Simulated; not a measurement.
# Bands by layer and vacuum level of the (110) face of rock-salt TaC (16-atom slab), part 2 of 3

How far below the vacuum do the levels of the (110) face of rock-salt TaC (16-atom slab) lie, and where along the normal do they sit?

DFT, PBE, plane-wave PAW, default files, scalar-relativistic (the session's first sound run).

So far, work function, upper face (eV): step 3 (relaxation) 4.08.

**4. Bands by layer**

The main run: bands along the zone's path, each state's share in the top and middle regions, the DOS and the planar potential.

Contents of input.yaml:

```yaml
crystal:
  lattice:
    - [4.446, 0.0, 0.0]
    - [0.0, 3.1437967492, 0.0]
    - [0.0, 0.0, 25.003288622]
  atoms:
    - { symbol: Ta, position: [1.0, 0.0, 0.7144531739] }
    - { symbol: C, position: [0.5, 0.0, 0.7223106214] }
    - { symbol: C, position: [1.0, 0.5, 0.6591530576] }
    - { symbol: Ta, position: [0.5, 0.5, 0.6622041624] }
    - { symbol: C, position: [0.5, 0.0, 0.5946570684] }
    - { symbol: Ta, position: [1.0, 0.0, 0.5945778178] }
    - { symbol: C, position: [1.0, 0.5, 0.531433833] }
    - { symbol: Ta, position: [0.5, 0.5, 0.531433833] }
    - { symbol: C, position: [0.5, 0.0, 0.468566167] }
    - { symbol: Ta, position: [1.0, 0.0, 0.468566167] }
    - { symbol: C, position: [1.0, 0.5, 0.4053429316] }
    - { symbol: Ta, position: [0.5, 0.5, 0.4054221822] }
    - { symbol: C, position: [0.5, 0.0, 0.3408469424] }
    - { symbol: Ta, position: [1.0, 0.0, 0.3377958376] }
    - { symbol: C, position: [1.0, 0.5, 0.2776893786] }
    - { symbol: Ta, position: [0.5, 0.5, 0.2855468261] }
kpoints:
  mp_grid: { grid: [8, 12, 1] }
scf:
  occupations: { method: fermi_dirac, width: 0.05 }
  n_extra_bands: 13
hamiltonian:
  xc: pbe
  pseudopotentials: { kind: paw }
output:
  forces: true
  write_potential: true
  volumetric_format: []
  dos:
    projected: true
    de: 0.05
    e_range: [-30, 12]
    method: { smearing: { sigma: 0.15, scheme: gaussian } }
  eigenstates:
    kpoints:
      - [0.5, 0.0, 0.0]
      - [0.4375, 0.0, 0.0]
      - [0.375, 0.0, 0.0]
      - [0.3125, 0.0, 0.0]
      - [0.25, 0.0, 0.0]
      - [0.1875, 0.0, 0.0]
      # [... 28 more points ...]
      - [0.5, 0.1, 0.0]
      - [0.5, 0.05, 0.0]
    e_range: [-8.0, 4.0]
    unfold:
      supercell_matrix: [[1, 0, 0], [0, 1, 0], [0, 0, 1]]
      layers:
        axis: 3
        edges: [0.11771, 0.373095, 0.404593, 0.595407, 0.626904, 0.882289]
```

Launch:

```bash
$ dft run input.yaml --threads 4 --pin off --max-ram 14336MiB --backend cpu --events-out ev --progress --plain --runs-dir out
```

Wall time 44 s (4 threads of Arm Neoverse V1, shared host); peak memory 1.5 GiB.

This step gave:

```yaml
free_energy: -81469.3762 eV
energy_at_zero_smearing: -81469.3538 eV
smearing_term_ts: 0.04486 eV
fermi_energy: 7.999 eV
share_of_occupied_states_in_no_projected_shell: 0.0071 of the occupied states in the window
dos_at_the_fermi_level: 5.649 states/eV/cell
work_function_upper_face: 4.112 eV
work_function_lower_face: 4.112 eV
```

A(k,E), total over k along the path and E. Zero: Fermi level.

Ten even steps from '_' (0.1 eV⁻¹) to '@' (15.8 eV⁻¹), each cell a mean:
```
..::----::::::::--::::--::::==::__________::::__::::++++****==::....____..
::::::----::::::::..--..::--::....::::::::..::::__--::::::--==....::::::::
......::----::::----..::--..__..--::::::::..____::..________..--::........
......::====::..::::--::__....::____________..::::______________::--......
::........--++----::::::..::==::::........::..::::::..::::__________::::::
__..........::==========--::......::--::..__::::__________..::____________
____________..::==--::::----....::::::::::::::________________::..________
____..::----====------::....--------------::____________________..::::..__
====--::......______....::::......____..::::__________________::::::::--==
__________..::::::::::::..____....::::::::..::::________..::..____________
______....--::--------======--::::..______::..__..::::..__________________
::::::::==::::......::::========....::::::::--::____________________..::::
::::::::::::..::::..........::::::==----::..__--==::::::::..____..::::--::
::::----==----::::::::::::----====----::----::____::::::----====----==::::
========------==++==++==--::--====++++++====++--::............--==++--====
..::--====++********++++++==========++++++****############@@@@@@##++==::..
++++==::::::....____....------::........::::::--++####**==::......::--==++
............________......------::......____::..______..::::____..::::::..
::::....................::__..__........::..__..::....____..::::::::::::::
__........__....____..________..........__..::____......::::..--::..______
::....__..........____________________..::::__..::______..::++==....::::::
____......__________________________________::..__..::::..::__..::..______
```
Columns: k along the path (Å⁻¹) from 0 to 3.41 (not evenly spaced); rows upwards: E (eV) from -7.7 to 1.92.

A(k,E), top over k along the path and E. Zero: Fermi level.

Ten even steps from '0' (0.02 eV⁻¹) to '9' (3.16 eV⁻¹), each cell a mean:
```
1243222332132252000013313234444321011
4333332322312531145542331322344223334
3334443334225201643332103100002543333
2235553222441125100000131121000035322
2211256543322474321123224444510000232
0111112666765422245321240000044000000
0000001355336533445533400000001420000
0012455534541245555673000000000023310
6654212111123322110135100000001444346
0000024443322111222221552111354100000
0001263455555653310002214554200000000
2333634222335677324434641000000000122
2224321222222223576631169555532134322
4555543323323345654465211555689975654
7775444555543234456655632111111245577
1123345566555433333334565666667654421
4432222100124431111122123444211011234
1111120011111223221100320001220013221
2211211111011010111222013211014543222
1122100000100000011101310123333331111
3210000000000000000011023100234322333
0011100000000000000000100232110011000
```
Columns: k along the path (Å⁻¹) from 0 to 3.41 (not evenly spaced); rows upwards: E (eV) from -7.7 to 1.92.

A(k,E), middle over k along the path and E. Zero: Fermi level.

Ten even steps from '0' (0.0 eV⁻¹) to '9' (8.7 eV⁻¹), each cell a mean:
```
1222111111122121000000101155573210001
1012221111211211100010110211113111111
0001211223111000111110001100000210000
0000221111200100000000012000000012000
1100013211110011100001120000000000111
0000001222111000011100200000000000000
0000000121101100100011100000000000000
0001122222110011122101000000000001100
2221101000101111100110000000000000122
0000001111120000011110000000000000000
0000011221122211100001000000000000000
2222211111112311001111100000000000012
2110111111111121111110000000000000122
1112322111222212211112200000000001311
2223222344432223444322332000111243222
1134445555445444455666676655689975321
5542211000012322111122235787531112345
1011100000011322110000110001210001111
2110000011112010100110001000000011122
0000001100100001122100100001111220000
0000111110000000000122000000015411110
0001100000000000000000210000020121000
```
Columns: k along the path (Å⁻¹) from 0 to 3.41 (not evenly spaced); rows upwards: E (eV) from -7.7 to 1.92.

Peaks of A(k,E) at the labelled points: for each region the eleven nearest the zero at most, each over 6 % of that point's highest, and the highest may be left out; weight and spread sum the levels within three half widths or 0.3 eV, so near peaks share levels. Peaks of the spectral function, the first 40 of 102 rows:

```tsv
point	weight on	E (eV)	A (1/eV)	weight near the peak	rms spread of levels (eV)
X	total	-4.5	11.36	4	0.059
X	total	-4.42	11.48	4	0.059
X	total	-4.12	9.06	4	0.145
X	total	-3.34	15.83	4	0.01
X	total	-1.74	15.79	4	0.008
X	total	-0.16	8.093	2	0
X	total	0.68	8.197	2	0
X	total	1.38	8.337	2	0
X	top	-5.2	2.658	0.632	0.007
X	top	-4.5	3.727	1.227	0.058
X	top	-4.12	3.446	1.296	0.141
X	top	-3.34	3.35	0.839	0.01
X	top	-1.74	4.255	1.083	0.007
X	top	-0.16	2.201	0.541	0
X	top	0.68	3.664	0.906	0
X	top	1.38	2.799	0.678	0
X	middle	-5.56	3.641	0.78	0
X	middle	-5.2	9.582	2.367	0.007
X	middle	-4.4	3.411	1.387	0.151
X	middle	-4.12	1.749	1.015	0.137
X	middle	-3.34	7.168	1.824	0.01
X	middle	-1.74	5.179	1.304	0.007
X	middle	-0.16	2.912	0.726	0
X	middle	1.38	2.046	0.481	0
Γ	total	-2.46	5.355	3	0.215
Γ	total	-2.16	5.695	3	0.177
Γ	total	-2.04	5.537	2	0.072
Γ	total	-1.02	11.12	5	0.11
Γ	total	-0.64	5.804	3	0.118
Γ	total	-0.38	10.28	5	0.163
Γ	total	0.14	5.047	2	0.147
Γ	total	0.7	7.705	3	0.08
Γ	total	1.08	4.912	2	0.152
Γ	total	1.56	7.814	2	0.027
Γ	top	-2.04	1.688	0.639	0.071
Γ	top	-1.18	2.229	1.219	0.109
Γ	top	-1	2.964	1.219	0.109
Γ	top	-0.64	1.846	0.957	0.119
Γ	top	-0.38	3.146	1.576	0.168
Γ	top	-0.16	2.24	1.244	0.104
```

The DOS has structure finer than the step of the table below, so its rows give means over 1 eV, whole bins alone (the curve runs from -16.3 to 1.68 eV). Peaks (eV: height): total -11.7: 8.58, -4.9: 20.6, -1.7: 6.42, 0.6: 8.71; Ta 5d -11.7: 2.63, -4.8: 9.15, -1.1: 3.61, 0.6: 5.75; C 2p -4.9: 10.5, -1.4: 3.02; C 2s -11.7: 4.88, -9.8: 2.29; Ta 6s -13.4: 0.673, -12.5: 0.962, -5.9: 0.620, 0.6: 0.841.

* holds the states left over by the projection beside any projected weight of its own. The DOS by E, zero at the Fermi level; means over each step; values in states/eV/cell:

```tsv
E (eV)	total	Ta 5d	C 2p	C 2s	Ta 6s	Ta 6p*
-15	0.0169	5.3e-5	1.6e-4	0.00621	0.0103	1.3e-4
-14	0.604	0.00869	0.0143	0.240	0.330	0.0109
-13	2.01	0.242	0.0689	0.943	0.694	0.0583
-12	6.49	1.89	0.123	3.55	0.743	0.182
-11	3.47	0.859	0.0608	2.18	0.244	0.118
-10	3.05	0.705	0.114	1.86	0.294	0.0801
-9	0.365	0.0693	0.0168	0.251	0.0164	0.0119
-8	1.08	0.408	0.455	0.0717	0.135	0.0127
-7	4.28	1.61	1.96	0.195	0.446	0.0685
-6	5.85	2.08	2.95	0.171	0.510	0.138
-5	14.6	6.40	7.34	0.218	0.197	0.419
-4	11.1	5.41	5.21	0.139	0.0985	0.224
-3	5.85	2.61	2.99	0.0722	0.0632	0.123
-2	4.96	2.25	2.39	0.164	0.0507	0.103
-1	5.21	2.84	2.03	0.0892	0.137	0.121
0	6.27	4.20	1.45	0.116	0.330	0.174
1	7.48	5.30	1.33	0.146	0.453	0.256
```

This run's widths, added to any smearing of the DOS itself: Gaussian 0.1 eV, Lorentzian 0.2 eV plus 0.03 an eV of depth. The intensity by binding energy, zero at the Fermi level; values in % of the maximum within 13 eV:

```tsv
binding energy (eV)	21.2 eV	60 eV	1486.7 eV	8047.8 eV
-1	1.55	1.89	1.74	1.74
0	23.9	27.7	29.5	29.9
1	38.5	47.8	42.1	42.2
2	33.9	45.8	32.2	31.6
3	44.4	56.0	41.1	40.6
4	72.6	83.3	72.3	71.7
5	89.9	89.5	88.6	89.2
6	36.4	40.2	34.6	37.5
7	24.4	26.4	25.0	27.4
8	7.82	9.13	8.82	9.64
9	2.99	7.48	4.91	4.63
10	8.71	28.3	16.8	15.4
11	5.01	22.4	19.6	18.0
12	-	31.1	32.4	32.0
13	-	10.1	9.94	12.4
14	-	3.27	3.28	4.92
15	-	1.16	1.12	1.40
16	-	0.655	0.612	0.688
```

Maxima picked by a test of local sharpness, so broad peaks and shoulders can be missing; peaks within 0.45 eV of a curve's cut are left out. Valence peaks, by row:

```tsv
photon energy (eV)	binding energy (eV)	height (% of the maximum within 13 eV)	main shell	its share (%)
21.2	10.25	9.468	Ta 5d	72.83
21.2	4.8	100	Ta 5d	63.19
21.2	1.25	42.8	Ta 5d	69.53
21.2	0.25	42.09	Ta 5d	80.82
60	11.7	34.64	C 2s	60.44
60	10.25	29.78	C 2s	66.98
60	4.75	100	Ta 5d	55.35
60	3.8	85.6	Ta 5d	55.09
60	1.4	54.77	Ta 5d	54.63
60	0.3	48.48	Ta 5d	71.65
1487	11.7	35.67	Ta 5d	63.58
1487	10.35	18.81	Ta 5d	61.06
1487	4.75	100	Ta 5d	97.54
1487	1.2	45.37	Ta 5d	97.31
1487	0.25	51.44	Ta 5d	97.73
8048	11.75	34.03	Ta 5d	66.11
8048	10.35	17.52	Ta 5d	63.98
8048	4.75	100	Ta 5d	96.78
8048	1.15	45.34	Ta 5d	95.38
8048	0.25	51.8	Ta 5d	95.24
```

The planar mean, electrostatic potential oscillates, so the rows of the table below give means over windows of 1.53 Å about each position, cut where the curve ends. Its maxima inside the range that stand out by 2 % of the span (Å: eV): 7.8: -10.9, 9.3: -6.95, 11.0: -8.26, 12.5: -8.39, 14.0: -8.26, 15.7: -6.95, 17.2: -10.9. Its minima: 7.1: -15.7, 8.5: -17.2, 10.1: -16.9, 11.7: -17.0, 13.3: -17.0, 14.9: -16.9, 16.5: -17.2, 17.9: -15.7.

From the Fermi level. Planar mean, electrostatic potential against z; means over each step:

z (Å), planar mean, electrostatic potential (eV) and a bar from the least value:
```
     0.77        4.1 ##############################
     2.29        4.1 ##############################
     3.82        4.1 ##############################
     5.35        3.2 ############################
     6.88      -10.2 #####
     8.41      -13.2 
     9.95      -12.1 ##
    11.47      -12.6 #
    13.00      -12.6 #
    14.53      -12.4 #
    16.06      -11.8 ##
    17.59      -13.0 
    19.12        0.4 ########################
    20.65        4.0 ##############################
    22.18        4.1 ##############################
    23.71        4.1 ##############################
```

Shapes are the site's partial DOS without matrix elements, which overweights lines from ligand s bands. The intensity by emission energy less the core level's binding energy, zero at the Fermi level; read off at these points; values in % of the unpolarised maximum:

```tsv
emission energy less the core level's binding energy (eV)	Ta L-beta5	C K	C K, E along x	C K, E along y	C K, E along z
-16.00	10.8	0.118	0.120	0.116	0.118
-15.50	12.2	0.137	0.139	0.134	0.138
-15.00	14.0	0.169	0.169	0.163	0.174
-14.50	16.1	0.240	0.236	0.228	0.256
-14.00	18.6	0.393	0.387	0.376	0.415
-13.50	21.4	0.655	0.644	0.631	0.689
-13.00	24.4	1.01	1.01	0.994	1.02
-12.50	27.4	1.43	1.46	1.41	1.42
-12.00	30.1	1.63	1.74	1.60	1.55
-11.50	32.3	1.50	1.60	1.41	1.48
-11.00	34.1	1.20	1.16	1.05	1.40
-10.50	35.7	1.45	1.01	1.10	2.23
-10.00	37.4	1.85	1.43	1.38	2.73
-9.50	39.7	1.62	1.43	1.38	2.06
-9.00	42.8	1.46	1.42	1.44	1.50
-8.50	47.0	2.78	2.89	3.07	2.38
-8.00	52.5	7.30	7.69	7.27	6.94
-7.50	59.1	14.7	15.7	14.6	13.8
-7.00	66.7	25.3	27.8	24.5	23.7
-6.50	74.9	33.8	36.4	32.8	32.0
-6.00	83.1	40.3	38.4	43.5	39.2
-5.50	90.6	51.3	48.8	54.9	50.3
-5.00	96.4	93.1	95.3	89.0	94.9
-4.92	97.1	97.5	101	91.2	101
-4.82	97.9	99.8	104	91.0	105
-4.50	99.5	88.2	91.7	78.4	94.4
-4.22	100.0	73.3	78.2	70.0	71.7
-4.00	99.7	67.3	74.1	68.7	59.1
-3.50	97.2	54.1	57.0	63.3	41.9
-3.00	92.9	42.1	46.4	46.0	33.8
-2.50	87.8	29.6	31.3	24.9	32.6
-2.00	82.3	31.3	29.6	27.6	36.8
-1.50	76.5	34.7	26.5	36.4	41.3
-1.00	70.2	26.4	21.7	24.6	32.8
-0.50	63.2	20.8	23.9	19.7	18.6
0.00	55.6	10.9	12.1	9.45	9.30
0.50	47.9	1.40	1.42	1.24	1.29
1.00	40.6	0.652	0.660	0.628	0.646
```

Sums over each group's atoms; left-over states aren't shared out by site. Site centres, by row:

```tsv
group	element	shell	occupied states	centre of occupied part (eV)	centre up to the window's top (eV)
layer 1	Ta	6s	0.5576	-7.189	-4.319
layer 1	Ta	5d	3.677	-3.771	-2.462
layer 1	C	2s	1.387	-9.05	-8.982
layer 1	C	2p	3.245	-2.777	-2.429
layer 2	C	2s	1.212	-11.39	-10.88
layer 2	C	2p	3.281	-4.996	-4.625
layer 2	Ta	6s	0.507	-9.498	-9.171
layer 2	Ta	5d	3.657	-4.821	-3.562
layer 3	C	2s	1.266	-10.99	-10.7
layer 3	C	2p	3.373	-4.481	-4.01
layer 3	Ta	6s	0.4888	-10.13	-9.672
layer 3	Ta	5d	3.705	-5.078	-3.827
middle	C	2s	2.474	-11.28	-11
middle	C	2p	6.742	-4.713	-4.294
middle	Ta	6s	0.9764	-10.28	-9.793
middle	Ta	5d	7.328	-5.239	-3.785
other layers	C	2s	3.866	-10.42	-10.15
other layers	C	2p	9.899	-4.093	-3.682
other layers	Ta	6s	1.553	-8.869	-7.084
other layers	Ta	5d	11.04	-4.557	-3.257
```

Window up to 1.7 eV. Shell moments, by row:

```tsv
element	shell	occupied states an atom	centre of occupied part (eV)	rms width of occupied part (eV)	centre up to the window's top (eV)	rms width up to the window's top (eV)
Ta	6s	0.5104	-9.206	3.896	-7.656	5.097
Ta	6p*	0.2192	-5.926	3.729	-4.621	4.307
Ta	5d	3.676	-4.727	3.171	-3.388	3.679
C	2s	1.276	-10.63	2.539	-10.36	3.056
C	2p	3.318	-4.251	1.991	-3.836	2.372
```

The spectra weight each projected shell by its atomic cross section (Dirac–Hartree–Slater) and angular factor, for unpolarised light with the analyser at 54.7° from the beam. Broadening, on top of any smearing of the DOS itself: a Gaussian of 0.1 eV and a Lorentzian of 0.2 eV plus 0.03 times the binding energy (full widths), Fermi edge at 300 K. Each atom is damped by exp[−depth/(λ cos θ)], θ = 45° from the normal, λ from the universal curve. The files freeze Ta 4f, so the spectra stop above those lines. Curves are cut 10 eV under the photon energy, above any shell that the free atom's threshold puts out of reach, or at the lower edge of the window: 11.2 eV at 21.2 eV, 16.4 eV at 60 eV, 16.4 eV at 1486.7 eV and 16.4 eV at 8047.8 eV. A star in tables and legends marks shells that hold the states left over by the projection (0.7 % of the filled ones), a stand-in for orbitals that the files don't project on. Dipole terms alone, which is rough above 3 keV; no background, satellites or final-state effects.

Share of each shell in the spectrum's area (%), by photon energy:

```tsv
shell	21.2 eV	60 eV	1486.7 eV	8047.8 eV
Ta 6s	0.0	0.2	2.3	8.5
Ta 5d	64.9	49.8	88.9	86.5
C 2s	1.3	15.6	7.9	3.8
C 2p	33.6	34.3	0.6	0.1
```

Regions along c: top from 15.7 to 22.1 Å, middle from 10.1 to 14.9 Å.

States with weight above 0.08 nearest the zero at X of the zone, within the window kept, -8.0 to 2.0 eV (levels that the program groups as degenerate share a row):

```tsv
E (eV)	weight, total	weight, top	weight, middle
-4.52	2.00	0.73	0.37
-4.40	2.00	0.50	0.67
-4.11	2.00	0.80	0.34
-3.34	2.00	0.44	0.88
-3.32	2.00	0.40	0.95
-1.75	2.00	0.70	0.44
-1.74	2.00	0.38	0.86
-0.17	2.00	0.54	0.73
0.67	2.00	0.91	0.11
1.38	2.00	0.68	0.48
```

States with weight above 0.08 nearest the zero at Y of the zone, within the window kept, -8.0 to 2.0 eV (levels that the program groups as degenerate share a row):

```tsv
E (eV)	weight, total	weight, top	weight, middle
-3.84	2.00	0.62	0.48
-3.46	2.00	0.86	0.21
-3.19	2.00	0.61	0.61
-2.17	2.00	0.45	0.84
-1.37	2.00	0.25	1.21
-1.15	2.00	0.96	0.04
-0.67	2.00	0.72	0.36
-0.27	2.00	0.61	0.64
1.01	2.00	0.41	0.79
1.20	2.00	0.93	0.11
```

States with weight above 0.08 nearest the zero at S of the zone, within the window kept, -8.0 to 2.0 eV (levels that the program groups as degenerate share a row):

```tsv
E (eV)	weight, total	weight, top	weight, middle
-5.02	2.00	0.23	1.12
-4.84	2.00	0.25	0.92
-4.78	2.00	0.62	0.43
-3.96	2.00	0.88	0.19
-3.59	2.00	0.90	0.12
-2.57	2.00	0.98	0.02
0.17	2.00	0.98	0.01
1.49	2.00	0.60	0.72
1.72	2.00	0.07	1.65
1.91	2.00	0.35	0.85
```

The largest force component on a free atom is 0.058 eV/Å, a little over the usual target of 0.03 eV/Å. The work function differs by 0.04 eV from that of the relaxation's coarser mesh, a measure of the mesh error. At the Fermi level the DOS is 5.65 states/eV a cell, and on the broadened curves Ta 5d holds 68 % of the total there.

[end of part 2 of 3]

[Logs are printed without paths, hosts, clocks, repeated set-up lines and the standing remarks that a program may print on its own settings, such as how far it seeks lower states.]

[Hosts, paths, dates, database ids (printed as entryN), source tags and the programs' standing remarks are cut or masked in the printed files.]

[Maps of the electrostatic potential energy from the program leave out the sawtooth potential of an applied field or a dipole correction, so their vacuum need not be flat; work functions include it.]
